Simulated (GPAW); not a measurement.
# Mg K ELNES/XANES of MgO (P6_3mc) from DFT, part 2 of 3

Aim: the dependence of the Mg K near-edge features of MgO (P6_3mc) on volume.

GPAW 26.7.0; X-ray absorption from dipole matrix elements to empty bands, plane-wave PAW LDA.

So far. Step 2 (Ground state of the crystal): The mesh shows a gap of 3.35 eV, so the hole is first treated in a charged cell, without the excited electron.

**4. Spectrum with FCH, Mg atom 1**

The holes are 5.7 Å apart. In GPAW the data set carries the hole's charge, so charge=0 means a charged cell and charge=-1 a neutral one. The excited electron is left out and a uniform background balances the charge. After the field has converged, empty bands are computed with the density fixed and the dipole matrix elements are summed.

The absorber has 3 O at 1.97 Å and 1 O at 1.99 Å (tetrahedral, site symmetry 3m).

Input file xas.py:

```python
import numpy as np
from ase import Atoms
from ase.parallel import parprint, paropen
from gpaw import GPAW, PW, FermiDirac, Mixer, MixerDif, setup_paths
from gpaw.test import gen
setup_paths.insert(0, '.')
gen('Mg', name='fch1s', xcname='LDA', corehole=(1, 0, 1), write_xml=True)
from gpaw.mpi import world
world.barrier()

atoms = Atoms('Mg6O6',
    cell=[[4.96168048, 2.86462756, 0],
     [0, -5.72925512, 0],
     [1.65389349, 2.86462756, -4.98288167]],
    scaled_positions=[[0.50071991, 0.83261342, 0.49784026],
     [0.83405325, 0.49928009, 0.49784026],
     [0.16738658, 0.16594675, 0.49784026],
     [0.00071991, 0.66594675, 0.99784026],
     [0.33405325, 0.33261342, 0.99784026],
     [0.66738658, 0.99928009, 0.99784026],
     [0.63414675, 0.69918658, 0.09755974],
     [0.96748009, 0.36585325, 0.09755974],
     [0.30081342, 0.03251991, 0.09755974],
     [0.13414675, 0.53251991, 0.59755974],
     [0.46748009, 0.19918658, 0.59755974],
     [0.80081342, 0.86585325, 0.59755974]],
    pbc=True)
atoms.calc = calc = GPAW(legacy_gpaw=True, mode=PW(500, force_complex_dtype=True), xc='LDA', setups={0: 'fch1s'},
    kpts={'size': (4, 4, 4), 'gamma': True}, occupations=FermiDirac(0.02),
    charge=0, mixer=Mixer(0.1, 5, 50), maxiter=150,
    convergence={'density': 0.0001, 'eigenstates': 1e-6}, txt='scf.txt')
energy = atoms.get_potential_energy() + calc.get_reference_energy()
ef = calc.get_fermi_level()
out = dict(energy=energy, fermi=ef, forces=atoms.get_forces().tolist())
parprint(f'all-electron energy {energy:.4f} eV, Fermi level {ef:.4f} eV')
ev = np.array([[calc.get_eigenvalues(k, s) for k in range(len(calc.get_ibz_k_points()))] for s in range(calc.get_number_of_spins())])
out['homo'], out['lumo'], out['counts'] = ev[ev < ef].max(), ev[ev > ef].min(), sorted(set((ev < ef).sum((0, 2)).tolist()))
out['filled'] = (ev[:, 0] < ef).sum(1).tolist()

from ase.units import Ha
from gpaw.xas import dipole_matrix_elements
nb = int(calc.get_number_of_electrons() / 2) + 87
top, nb = nb, nb + 8 + nb // 12
nscf = calc.fixed_density(kpts={'size': (5, 5, 5), 'gamma': True}, nbands=nb,
    convergence={'bands': top, 'eigenstates': 5e-3}, maxiter=60, txt='nscf.txt')
cell = atoms.cell.array
ops = [cell.T @ U.T @ np.linalg.inv(cell.T) for U in nscf.wfs.kd.symmetry.op_scc]
filled = [48]  # bands filled in the ground state, by spin
E = np.arange(-6, 34, 0.1)
fwhm = np.interp(E, [4, 25], [0.9, 3.5])
Y, X, zero, highest = 0, 0, 1e9, 1e9
for spin in range(nscf.get_number_of_spins()):
    wfs = nscf.wfs
    mine = wfs.bd.get_slice()  # this rank's bands
    A = dipole_matrix_elements(wfs.setups[0])
    eps = np.zeros((wfs.kd.nibzkpts, nb))
    d = np.zeros((3, A.shape[1], wfs.kd.nibzkpts, nb), complex)
    for kpt in wfs.kpt_u:
        if kpt.s == spin and 0 in kpt.P_ani:
            eps[kpt.k, mine] = kpt.eps_n * Ha
            d[:, :, kpt.k, mine] = (kpt.weight * wfs.nspins / 2) ** 0.5 * np.inner(A, kpt.P_ani[0])
    world.sum(eps)
    world.sum(d)
    T = np.einsum('amkn,bmkn->abkn', d, d.conj()).real
    T = sum(np.einsum('ai,ijkn,bj->abkn', R, T, R) for R in ops) / len(ops)
    empty = np.ones_like(eps, bool) & (np.arange(nb) >= filled[spin])
    zero, highest = min(zero, eps[empty].min()), min(highest, eps[:, top - 1].min())
    lines = [(eps, T, empty)] if spin == 0 else lines + [(eps, T, empty)]
for eps, T, empty in lines:
    f = np.einsum('aakn->akn', T).reshape(3, -1)
    x = eps.ravel() - zero
    w = np.interp(x, E, fwhm) / 2.35482
    g = np.exp(-0.5 * ((E[:, None] - x) / w) ** 2) / (w * (2 * np.pi) ** 0.5)
    Y = Y + (f * empty.ravel()) @ g.T
    X = X + (f * ~empty.ravel()) @ g.T
out.update(E=E.round(2).tolist(), xas=Y.tolist(), xes=X.tolist(), zero=zero, valid=highest - zero, nk=len(eps), nb=nb)
for i in range(0, len(E), 10):
    parprint(f'{E[i]:7.2f}', *(f'{v:10.3e}' for v in Y[:, i]))
import json
with paropen('out.json', 'w') as f:
    json.dump(out, f)
```

Command:

```console
> OMP_NUM_THREADS=1 mpirun -n 4 gpaw python xas.py
```

Numbers of over 12 decimals in the logs are rounded to 6 here.

Output:

```text
Input parameters:
  convergence: {density: 0.0001,
                eigenstates: 1e-06}
  kpts: {gamma: True,
         size: (4, 4, 4)}
  maxiter: 150
  mixer: {backend: pulay,
          beta: 0.1,
          method: separate,
          nmaxold: 5,
          weight: 50}
  mode: {ecut: 500.0,
         force_complex_dtype: True,
         name: pw}
  occupations: {fixmagmom: False,
                name: fermi-dirac,
                width: 0.02}
  setups: {0: fch1s}

Initialize ...

[... PAW data sets ...]

Reference energy: -43415.034554  # eV

Spin-paired calculation

[... convergence settings ...]
Symmetries present (total): 1
  [... symmetry matrices ...]

64 k-points: 4 x 4 x 4 Monkhorst-Pack grid + [1/8,1/8,1/8]
36 k-points in the irreducible part of the Brillouin zone
       k-points in crystal coordinates                weights
   0:     0.00000000    0.00000000    0.00000000          1/64
   1:     0.00000000    0.00000000    0.25000000          2/64
   2:     0.00000000    0.00000000    0.50000000          1/64
   3:     0.00000000    0.25000000   -0.25000000          2/64
   4:     0.00000000    0.25000000    0.00000000          2/64
   5:     0.00000000    0.25000000    0.25000000          2/64
   6:     0.00000000    0.25000000    0.50000000          2/64
   7:     0.00000000    0.50000000    0.00000000          1/64
   8:     0.00000000    0.50000000    0.25000000          2/64
   9:     0.00000000    0.50000000    0.50000000          1/64
          ...
  35:     0.50000000    0.50000000    0.50000000          1/64

Wave functions: Plane wave expansion
  Cutoff energy: 500.000 eV
  Number of coefficients (min, max): 3580, 3624
  Pulay-stress correction: 0.000000 eV/Ang^3 (de/decut=0.000000)
  Using FFTW library
  Wavefunction extrapolation:
    Improved wavefunction reuse through dual PAW basis

Occupation numbers: Fermi-Dirac:
  width: 0.0200  # eV

Eigensolver
   Davidson(niter=2)

Densities:
  Coarse grid: 30*30*32 grid
  Fine grid: 60*60*64 grid
  Total Charge: 1.000000

Density mixing:
  Method: separate
  Backend: pulay
  Linear mixing parameter: 0.1
  old densities: 5
  Width of damping distribution: 1.1
  Damping of long wavelength oscillations: 50

[... Hamiltonian set-up ...]
Number of atoms: 12
Number of atomic orbitals: 72
Number of bands in calculation: 62
Number of valence electrons: 96
Bands to converge: occupied

... initialized

Initializing position-dependent things.

Density initialized from atomic densities
Creating initial wave functions:
  62 bands from LCAO basis set

         O       O

           O
         Mg   O  Mg
        O  Mg   O
              Mg

        Mg      Mg

Atomic positions and initial magnetic moments

Positions:
   0 Mg     3.307787   -1.909752   -2.480679    ( 0.0000,  0.0000,  0.0000)
   1 Mg     4.961680    0.954876   -2.480679    ( 0.0000,  0.0000,  0.0000)
   2 Mg     1.653893    0.954876   -2.480679    ( 0.0000,  0.0000,  0.0000)
   3 Mg     1.653893   -0.954876   -4.972120    ( 0.0000,  0.0000,  0.0000)
   4 Mg     3.307787    1.909752   -4.972120    ( 0.0000,  0.0000,  0.0000)
   5 Mg     4.961680   -0.954876   -4.972120    ( 0.0000,  0.0000,  0.0000)
   6 O      3.307787   -1.909752   -0.486129    ( 0.0000,  0.0000,  0.0000)
   7 O      4.961680    0.954876   -0.486129    ( 0.0000,  0.0000,  0.0000)
   8 O      1.653893    0.954876   -0.486129    ( 0.0000,  0.0000,  0.0000)
   9 O      1.653893   -0.954876   -2.977569    ( 0.0000,  0.0000,  0.0000)
  10 O      3.307787    1.909752   -2.977569    ( 0.0000,  0.0000,  0.0000)
  11 O      4.961680   -0.954876   -2.977569    ( 0.0000,  0.0000,  0.0000)

Unit cell:
           periodic     x           y           z      points  spacing
  1. axis:    yes    4.961680    2.864628    0.000000    30     0.1570
  2. axis:    yes    0.000000   -5.729255    0.000000    30     0.1570
  3. axis:    yes    1.653893    2.864628   -4.982882    32     0.1557

  Lengths:   5.729255   5.729255   5.980850
  Angles:  118.617934  61.382066 120.000000

Effective grid spacing dv^(1/3) = 0.1701

iter:   1   -99.664276
iter:   2   -95.434120   -0.75  -0.99
iter:   3   -91.357515   -0.36  -1.09
iter:   4   -91.306546   -0.85  -1.37
iter:   5   -91.065135   -1.75  -1.68
iter:   6   -91.047776   -1.93  -2.25
iter:   7   -91.018716c  -3.33  -2.29
iter:   8   -91.017317c  -3.46  -2.76
iter:   9   -91.016443c  -4.50  -3.09
iter:  10   -91.016311c  -5.48  -3.21
iter:  11   -91.016328c  -5.56  -3.45
iter:  12   -91.016293c  -6.26c -3.80
iter:  13   -91.016286c  -6.54c -3.99
iter:  14   -91.016285c  -7.17c -4.14c

Converged after 14 iterations.

Dipole moment: (1.963259, 2.214649, 7.222721) |e|*Ang

Energy contributions relative to reference atoms: (reference = -43415.034554)

Kinetic:        +19.334989
Potential:      -29.828478
External:        +0.000000
XC:             -80.049941
Entropy (-ST):   -0.000000
Local:           -0.472854
SIC:             +0.000000
--------------------------
Free energy:    -91.016285
Extrapolated:   -91.016285

Showing only first 2 kpts
 Kpt  Band  Eigenvalues  Occupancy
  0    46      2.10639    2.00000
  0    47      2.32343    2.00000
  0    48      5.34295    0.00000
  0    49      9.90978    0.00000

  1    46      2.05900    2.00000
  1    47      2.10585    2.00000
  1    48      6.22554    0.00000
[...]
Fermi level: 3.10284

Gap: 3.020 eV
Transition (v -> c):
  (s=0, k=0, n=47, [0.00, 0.00, 0.00]) -> (s=0, k=0, n=48, [0.00, 0.00, 0.00])
No difference between direct/indirect transitions

Forces in eV/Ang:
  0 Mg   -0.00003    0.00000    0.39806
  1 Mg   -0.00006    0.00002    0.64244
  2 Mg   -0.00006    0.00002    0.37135
  3 Mg    0.33357    0.25203   -0.29635
  4 Mg   -0.38502    0.16278   -0.29635
  5 Mg    0.05157   -0.41492   -0.29634
  6 O    -0.00007    0.00004   -2.24894
  7 O    -0.00008    0.00003    0.00755
  8 O    -0.00008    0.00002    0.13788
  9 O     2.02112   -1.25865    0.53045
 10 O     0.07953    2.37959    0.53047
 11 O    -2.10047   -1.12108    0.53049
Scalar-relativistic atomic LDA calculation for Mg (Magnesium, Z=12)
Core hole in 1s state (1s occupation: 1.0)
450 radial gridpoints.
|------------------------------------------------|
|------------------------------------------------|
[... the atom generator's iteration count ...]

Energy contributions:
-------------------------
Kinetic:     +150.936470
XC:           -12.517816
Potential:   -289.511143
-------------------------
Total:       -151.092490

state      eigenvalue         ekin         rmax
-----------------------------------------------
1s^1.0 :   -50.674449    69.724812        0.084
2s^2.0 :    -4.035788    10.031038        0.518
2p^6.0 :    -2.903993     9.772171        0.430
3s^2.0 :    -0.536168     1.258278        2.050
3p^0.0 :    -0.343172     0.932201        2.381
-----------------------------------------------
(units: Bohr and Hartree)

Generating PAW setup
Kinetic energy of the core from tauc = 69.854286
Cutoffs:
rc(s)=2.060
rc(p)=2.050
rc(d)=1.960
rc(vbar)=2.000
rc(comp)=1.950
rc(nct)=2.060

Kinetic energy of the core states: 69.724812
Charge: 1.0
Core electrons: 1.0
Valence electrons: 10.0
Pseudo-core charge: 0.000000
Shape function alpha=2.630
Pseudo-electron charge 2.585279
state    eigenvalue         norm
--------------------------------
2s(2) :    -4.035788     0.092931
3s(2) :    -0.536168     1.052414
2p(6) :    -2.903993     0.049098
3p(0) :    -0.343172     1.000690
*d    :     0.000000
--------------------------------

Diagonalizing with gridspacing h=0.050

state   all-electron     PAW
-------------------------------
2s:      -4.035788    -4.036322
2p:      -2.903993    -2.904657
*d:                   -0.118527
*f:                   -0.020612
-------------------------------
all-electron energy -43506.0508 eV, Fermi level 3.1028 eV
[...]
31.00  5.269e-06  5.269e-06  5.518e-06
  32.00  4.966e-06  4.967e-06  4.679e-06
  33.00  4.840e-06  4.841e-06  4.334e-06
```

Elapsed: 2.1 min, on 4 MPI ranks of Intel Xeon Platinum 8488C (Sapphire Rapids), shared host; peak memory 0.55 GiB.

The Mg K spectrum, Mg atom 1, full core hole (charged cell) (energy from the lowest empty level; intensity scaled to a mean of 1 over the first 20 eV; polarised curves are means over the symmetry-equivalent atoms):

```tsv
E (eV)	isotropic	ε ⊥ c	ε ∥ c
-2.0	0.00	0.00	0.00
-1.0	0.00	0.00	0.00
0.0	0.00	0.00	0.00
1.0	0.02	0.01	0.02
2.0	0.08	0.08	0.09
3.0	0.54	0.56	0.50
4.0	1.84	1.69	2.14
5.0	0.82	0.65	1.15
6.0	0.67	0.38	1.27
7.0	1.05	0.78	1.58
8.0	1.07	0.94	1.34
9.0	1.85	2.15	1.24
10.0	2.16	2.93	0.62
11.0	1.36	1.82	0.46
12.0	0.87	1.01	0.59
13.0	0.95	0.75	1.34
14.0	1.26	0.82	2.16
15.0	1.19	0.87	1.81
16.0	0.95	0.84	1.18
17.0	0.90	0.89	0.92
18.0	0.94	1.00	0.82
19.0	0.97	1.07	0.76
20.0	0.85	0.96	0.65
21.0	0.67	0.74	0.52
22.0	0.54	0.58	0.46
23.0	0.47	0.48	0.44
24.0	0.40	0.39	0.42
25.0	0.37	0.36	0.39
26.0	0.41	0.42	0.39
27.0	0.52	0.54	0.47
28.0	0.63	0.64	0.59
29.0	0.66	0.65	0.68
30.0	0.62	0.60	0.66
31.0	0.55	0.54	0.56
```

Main maxima below 24 eV (height): 4.0 eV (1.84), 9.7 eV (2.22), 14.3 eV (1.29) and 18.8 eV (0.97). A K edge sees empty p states on the absorber.

The hole costs E(hole) − E(ground) = 1301.92 eV, and the lowest empty level of the hole cell on the spectrum's mesh lies at 5.34 eV, which puts the zero at 1307.26 eV. One term is added: -12.89 eV, since the hole is spin-paired here and a spin-polarised one costs that much less in the free atom (computed apart). The photon energy is then 1294.37 eV. The tabulated edge of the element is 1303 eV. The functional and the charged cell's background leave an error in such absolute values: in the free atom LDA prices this hole 6.5 eV below PBE (computed apart), and PBE is itself good to a few eV.

**5. Reference energy of the supercell**

The cell changes for the next run, so it gets a reference energy of its own.

The cell differs from the one that the last finished run ended in (a 5.729 → 5.612 Å, b 5.729 → 5.612 Å, c 5.981 → 5.859 Å).

Input file scf.py:

```python
import numpy as np
from ase import Atoms
from ase.parallel import parprint, paropen
from gpaw import GPAW, PW, FermiDirac, Mixer, MixerDif, setup_paths
from gpaw.test import gen
setup_paths.insert(0, '.')
gen('Mg', name='nch1s', xcname='LDA', corehole=(1, 0, 0), write_xml=True)
from gpaw.mpi import world
world.barrier()

atoms = Atoms('Mg6O6',
    cell=[[4.86039327, 2.80614937, 0],
     [0, -5.61229873, 0],
     [1.62013109, 2.80614937, -4.88116167]],
    scaled_positions=[[0.50071991, 0.83261342, 0.49784026],
     [0.83405325, 0.49928009, 0.49784026],
     [0.16738658, 0.16594675, 0.49784026],
     [0.00071991, 0.66594675, 0.99784026],
     [0.33405325, 0.33261342, 0.99784026],
     [0.66738658, 0.99928009, 0.99784026],
     [0.63414675, 0.69918658, 0.09755974],
     [0.96748009, 0.36585325, 0.09755974],
     [0.30081342, 0.03251991, 0.09755974],
     [0.13414675, 0.53251991, 0.59755974],
     [0.46748009, 0.19918658, 0.59755974],
     [0.80081342, 0.86585325, 0.59755974]],
    pbc=True)
atoms.calc = calc = GPAW(legacy_gpaw=True, mode=PW(500, force_complex_dtype=True), xc='LDA', setups={0: 'nch1s'},
    kpts={'size': (4, 4, 4), 'gamma': True}, occupations=FermiDirac(0.02),
    charge=0, mixer=Mixer(0.1, 5, 50), maxiter=150,
    convergence={'density': 0.0001, 'eigenstates': 1e-6}, txt='scf.txt')
energy = atoms.get_potential_energy() + calc.get_reference_energy()
ef = calc.get_fermi_level()
out = dict(energy=energy, fermi=ef, forces=atoms.get_forces().tolist())
parprint(f'all-electron energy {energy:.4f} eV, Fermi level {ef:.4f} eV')
ev = np.array([[calc.get_eigenvalues(k, s) for k in range(len(calc.get_ibz_k_points()))] for s in range(calc.get_number_of_spins())])
out['homo'], out['lumo'], out['counts'] = ev[ev < ef].max(), ev[ev > ef].min(), sorted(set((ev < ef).sum((0, 2)).tolist()))
out['filled'] = (ev[:, 0] < ef).sum(1).tolist()
import json
with paropen('out.json', 'w') as f:
    json.dump(out, f)
```

Command:

```console
> OMP_NUM_THREADS=1 mpirun -n 4 gpaw python scf.py
```

Output:

```text
Input parameters:
  convergence: {density: 0.0001,
                eigenstates: 1e-06}
  kpts: {gamma: True,
         size: (4, 4, 4)}
  maxiter: 150
  mixer: {backend: pulay,
          beta: 0.1,
          method: separate,
          nmaxold: 5,
          weight: 50}
  mode: {ecut: 500.0,
         force_complex_dtype: True,
         name: pw}
  occupations: {fixmagmom: False,
                name: fermi-dirac,
[...]
2s(2) :    -2.913890     0.147237
3s(2) :    -0.175717     1.006311
2p(6) :    -1.717103     0.101380
3p(0) :    -0.050476     0.993759
*d    :     0.000000
--------------------------------

Diagonalizing with gridspacing h=0.050

state   all-electron     PAW
-------------------------------
2s:      -2.913890    -2.914469
2p:      -1.717103    -1.717995
*d:                    0.032132
*f:                    0.068122
-------------------------------
all-electron energy -44807.9528 eV, Fermi level 3.3458 eV
[key lines of the parts left out:]
Converged after 11 iterations.
Dipole moment: (1.537142, 2.662376, 7.540081) |e|*Ang
Free energy:    -77.124320
Fermi level: 3.34576
```

Elapsed: 33 s, on 4 MPI ranks; peak memory 0.3 GiB; 2.2 min of CPU time.

Reference energy: -44807.953 eV with the cores included.

**6. Spectrum with FCH, Mg atom 1**

Shorter bonds are expected to push antibonding states and scattering resonances up, and longer ones down; the cell is scaled to test that.

Changed against the first core-hole run: volume scale from 1 to 0.94.

xas.py: that of step 4 with these lines changed.

```diff
@@ -11,5 +11,5 @@
 atoms = Atoms('Mg6O6',
-    cell=[[4.96168048, 2.86462756, 0],
-     [0, -5.72925512, 0],
-     [1.65389349, 2.86462756, -4.98288167]],
+    cell=[[4.86039327, 2.80614937, 0],
+     [0, -5.61229873, 0],
+     [1.62013109, 2.80614937, -4.88116167]],
     scaled_positions=[[0.50071991, 0.83261342, 0.49784026],
@@ -41,3 +41,3 @@
 from gpaw.xas import dipole_matrix_elements
-nb = int(calc.get_number_of_electrons() / 2) + 87
+nb = int(calc.get_number_of_electrons() / 2) + 82
 top, nb = nb, nb + 8 + nb // 12
```

Command:

```console
> OMP_NUM_THREADS=1 mpirun -n 4 gpaw python xas.py
```

Output:

```text
Input parameters:
  convergence: {density: 0.0001,
                eigenstates: 1e-06}
  kpts: {gamma: True,
         size: (4, 4, 4)}
  maxiter: 150
  mixer: {backend: pulay,
          beta: 0.1,
          method: separate,
          nmaxold: 5,
          weight: 50}
  mode: {ecut: 500.0,
         force_complex_dtype: True,
         name: pw}
  occupations: {fixmagmom: False,
                name: fermi-dirac,
[...]
*d    :     0.000000
--------------------------------

Diagonalizing with gridspacing h=0.050

state   all-electron     PAW
-------------------------------
2s:      -4.035788    -4.036322
2p:      -2.903993    -2.904657
*d:                   -0.118527
*f:                   -0.020612
-------------------------------
all-electron energy -43506.8276 eV, Fermi level 3.5875 eV
[...]
32.00  5.173e-06  5.172e-06  5.520e-06
  33.00  4.872e-06  4.872e-06  4.595e-06
[key lines of the parts left out:]
Converged after 14 iterations.
Dipole moment: (1.682420, 1.739949, 7.438912) |e|*Ang
Free energy:    -91.793086
Fermi level: 3.58752
```

Wall time 2 min (4 MPI ranks); peak memory 0.54 GiB; 7.8 min of CPU time.

```tsv
E (eV)	first run	this run
-2.0	0.00	0.00
-1.0	0.00	0.00
0.0	0.00	0.00
1.0	0.02	0.02
2.0	0.08	0.09
3.0	0.54	0.62
4.0	1.84	1.84
5.0	0.82	0.70
6.0	0.67	0.64
7.0	1.05	0.98
8.0	1.07	0.96
9.0	1.85	1.64
10.0	2.16	2.16
11.0	1.36	1.57
12.0	0.87	0.96
13.0	0.95	0.87
14.0	1.26	1.18
15.0	1.19	1.32
16.0	0.95	1.08
17.0	0.90	0.93
18.0	0.94	0.92
19.0	0.97	0.99
20.0	0.85	0.98
21.0	0.67	0.82
22.0	0.54	0.64
23.0	0.47	0.53
24.0	0.40	0.46
25.0	0.37	0.39
26.0	0.41	0.37
27.0	0.52	0.42
28.0	0.63	0.54
29.0	0.66	0.64
30.0	0.62	0.67
```

Against the first run the r.m.s. difference is 9 %. The highest intensity below 16 eV goes from 9.7 eV (2.22) to 9.9 eV (2.16).

The photon energy of the zero moves by +0.02 eV.

(Continued in part 3 of 3.)

[Banner, clock and machine lines of the logs are left out without a mark of their own.]

[Logs are printed without paths, hosts, clocks, repeated set-up lines and the standing remarks that a program may print on its own settings, such as how far it seeks lower states.]

[Hosts, paths, dates, database ids (printed as entryN), source tags and the programs' standing remarks are cut or masked in the printed files.]

[Lists of maxima count a maximum above −3 eV only where it reaches 4 % of the highest in the window and stands out from its surroundings by 2 % of it (1.5 % where it reaches 55 %); shoulders and weaker maxima are passed over, and of the rest the first, up to two pre-edge ones and the few strongest are named.]
